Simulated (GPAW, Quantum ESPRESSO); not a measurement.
Consider I (C2/m).

```cif
data_structure
_symmetry_space_group_name_H-M 'P 1'
_symmetry_Int_Tables_number 1
_cell_length_a 4.4925
_cell_length_b 4.4925
_cell_length_c 2.8804
_cell_angle_alpha 108.539
_cell_angle_beta 108.539
_cell_angle_gamma 111.192
_cell_volume 44.81
loop_
_atom_site_label
_atom_site_type_symbol
_atom_site_fract_x
_atom_site_fract_y
_atom_site_fract_z
_atom_site_occupancy
I1 I 0.50000 0.50000 0.50000 1
```

Absorber: atom 1, with 2 I at 2.88 Å (linear, site symmetry 2/m). Method: Quantum ESPRESSO XSpectra, LDA, excited-electron core hole (neutral cell), 5-atom cell with 6.1 Å between holes, 4×4×4 k points, dipole transitions, Lorentzian half width 5.3 eV.

This is not the structure that I takes at ambient pressure and room temperature (space group No. 64); it is a model or a phase of other conditions.

Q: What does the I K edge look like?

Main maxima up to 30 eV above the zero (height): 27.3 eV (1.47). A K edge sees empty p states on the absorber. 

The I K spectrum (energy from the energy zero of the input (xe0, at the border of filled and empty states); intensity scaled to a mean of 1 over the first 20 eV; the points at xe0, where the cut of filled states can leave a spike, are interpolated; polarised curves are means over the symmetry-equivalent atoms):

```csv
E (eV),isotropic,ε ∥ x,ε ∥ y,ε ∥ z
-2.0,0.43,0.43,0.30,0.55
-1.4,0.46,0.47,0.33,0.59
-0.8,0.50,0.50,0.36,0.64
-0.2,0.53,0.54,0.39,0.68
0.4,0.57,0.57,0.42,0.72
1.0,0.60,0.60,0.44,0.76
1.6,0.64,0.64,0.47,0.80
2.2,0.67,0.67,0.50,0.85
2.8,0.70,0.70,0.54,0.87
3.4,0.73,0.73,0.59,0.88
4.0,0.76,0.76,0.63,0.89
4.6,0.79,0.79,0.69,0.90
5.2,0.82,0.82,0.74,0.90
5.8,0.85,0.85,0.79,0.90
6.4,0.88,0.88,0.84,0.91
7.0,0.90,0.91,0.88,0.92
7.6,0.93,0.94,0.93,0.93
8.2,0.96,0.96,0.96,0.95
8.8,0.98,0.99,0.99,0.97
9.4,1.01,1.02,1.02,0.99
10.0,1.04,1.04,1.04,1.02
10.6,1.06,1.07,1.06,1.05
11.2,1.09,1.09,1.08,1.08
11.8,1.11,1.12,1.10,1.11
12.4,1.14,1.14,1.13,1.14
13.0,1.16,1.17,1.15,1.17
13.6,1.19,1.19,1.17,1.20
14.2,1.21,1.21,1.19,1.22
14.8,1.23,1.23,1.22,1.25
15.4,1.26,1.25,1.24,1.27
16.0,1.28,1.27,1.26,1.29
16.6,1.30,1.29,1.29,1.31
17.2,1.31,1.31,1.31,1.33
17.8,1.33,1.32,1.33,1.34
18.4,1.35,1.34,1.35,1.36
19.0,1.36,1.35,1.36,1.37
19.6,1.38,1.37,1.38,1.39
20.2,1.39,1.38,1.39,1.40
20.8,1.40,1.39,1.40,1.42
21.4,1.42,1.41,1.41,1.43
22.0,1.43,1.42,1.42,1.44
22.6,1.44,1.43,1.42,1.46
23.2,1.45,1.44,1.42,1.47
23.8,1.46,1.46,1.43,1.48
24.4,1.46,1.46,1.42,1.49
25.0,1.46,1.47,1.42,1.50
25.6,1.47,1.48,1.41,1.51
26.2,1.47,1.48,1.41,1.51
26.8,1.47,1.48,1.41,1.52
27.4,1.47,1.48,1.40,1.52
28.0,1.46,1.48,1.40,1.51
28.6,1.46,1.48,1.41,1.50
29.2,1.46,1.47,1.41,1.49
29.8,1.45,1.46,1.42,1.48
30.4,1.45,1.46,1.43,1.47
31.0,1.45,1.45,1.43,1.46
31.6,1.45,1.45,1.44,1.44
```

XSpectra leaves a spike where filled states are cut (about half a line width round xe0); it is interpolated away in tables and plots. The primitive cell holds an odd number of electrons, so a spin-paired run has to come out metallic; that is right for a metal, but some such compounds are magnetic or distorted insulators. The holes are only 6.1 Å apart, so the shape is probably not converged with cell size; no larger cell was run here. Lifetime broadening is put in by hand, and intensities beyond about 20 eV depend on it and on the partial waves. The structure is a computed Materials Project entry and may be a hypothetical form.

Measured cost of the runs behind these results (LDA, I, cutoff 40 Ry), all on 4 MPI ranks of Arm Neoverse V2, shared host:

| program | run | atoms | k-mesh | core hole | wall time |
| --- | --- | --- | --- | --- | --- |
| Quantum ESPRESSO's pw.x | SCF | 1 | 7×7×11 | – | 5.2 s |
| Quantum ESPRESSO's pw.x | SCF | 5 | 5×5×4 | XCH | 30 s |
| Quantum ESPRESSO's xspectra.x | absorption spectrum | 5 | 4×4×4 | XCH | 21 s |

Each time is that of one step. Some steps read the files of earlier runs, which need not all be listed here.

[Banner, clock and machine lines of the logs are left out without a mark of their own.]

[Logs are printed without paths, hosts, clocks, repeated set-up lines and the standing remarks that a program may print on its own settings, such as how far it seeks lower states.]

[Hosts, paths, dates, database ids (printed as entryN), source tags and the programs' standing remarks are cut or masked in the printed files.]

[Lists of maxima count a maximum above −3 eV only where it reaches 4 % of the highest in the window and stands out from its surroundings by 2 % of it (1.5 % where it reaches 55 %); shoulders and weaker maxima are passed over, and of the rest the first, up to two pre-edge ones and the few strongest are named.]

[This study's Quantum ESPRESSO runs used version 7.5.]
